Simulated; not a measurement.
In doubt: masses and optical values from hybrid runs of this build are listed as unsure (in some of the runs), which bears on the screening that GW takes from such a start.

The crystal is Cs2SnBr6 (Fm-3m).

```
Cs Sn Br
1.0
     0.00000    5.49314    5.49314
     5.49314    0.00000    5.49314
     5.49314    5.49314    0.00000
Cs Sn Br
2 1 6
Direct
  0.75000 0.75000 0.75000
  0.25000 0.25000 0.25000
  0.00000 0.00000 0.00000
  0.23935 0.23935 0.76065
  0.76065 0.76065 0.23935
  0.76065 0.23935 0.23935
  0.23935 0.76065 0.23935
  0.23935 0.76065 0.76065
  0.76065 0.23935 0.76065
```

The cell and positions are those that the Materials Project relaxed with its own functionals (PBE, PBE+U or r2SCAN), kept fixed. Spin-orbit coupling is left out unless a run names it. PAW set soft_2, made with PBE.

Gaps computed with an electronic-structure code without a self-energy: HSE06 2.51 eV and PBE0 3.23 eV.

Q: Estimate the G0W0@HSE06 gap with 2×2×2 mesh, 989 empty bands, screening to 120 eV, default PAW files.

About 3.95 eV: on its mesh the run moves the gap from 2.51 eV by +1.44 eV. Among the scalar-relativistic levels given, PBE0 is nearest (−0.72 eV). Bands and cutoff are finite, so the gap is not at the basis limit. The miss can reach some tenths of an eV and take either sign; the mesh is an error of its own. The 2×2×2 mesh is coarse for this cell (its supercell is 16 Å along the shortest edge). The RPA ε∞ on it, from the HSE06 start, is 2.89; such meshes misread the long-range screening, most where the gap is narrow. The many-body steps are scalar-relativistic: spin-orbit coupling is not in them.

Wall times of the underlying runs (Cs2SnBr6, 9 atoms, k-mesh 2×2×2, cutoff 420 eV), all on 1 × NVIDIA H100 80GB HBM3 (shared by up to 6 runs) with 3 threads of AMD EPYC 7R13 (Zen 3), shared host:

| run | level | empty bands | screening cutoff | frequencies | wall time |
| --- | --- | --- | --- | --- | --- |
| SCF and bands | HSE06 | – | – | – | 17 s |
| G0W0 | HSE06 | 989 | 120 eV | contour deformation | 68 s |
| SCF and bands | PBE0 | – | – | – | 16 s |

[Paths, hosts, dates, memory and timing lines, banners, echoed tables and standing remarks are left out of the program output.]

[Logs are printed without paths, hosts, clocks, repeated set-up lines and the standing remarks that a program may print on its own settings, such as how far it seeks lower states.]

[Runs of the session that timed out or met a known fault of the program may be left out.]

[Cells called generated may have been cut or substituted from an entry of the Crystallography Open Database or the Materials Project.]

[Hosts, paths, dates, database ids (printed as entryN), source tags and the programs' standing remarks are cut or masked in the printed files.]
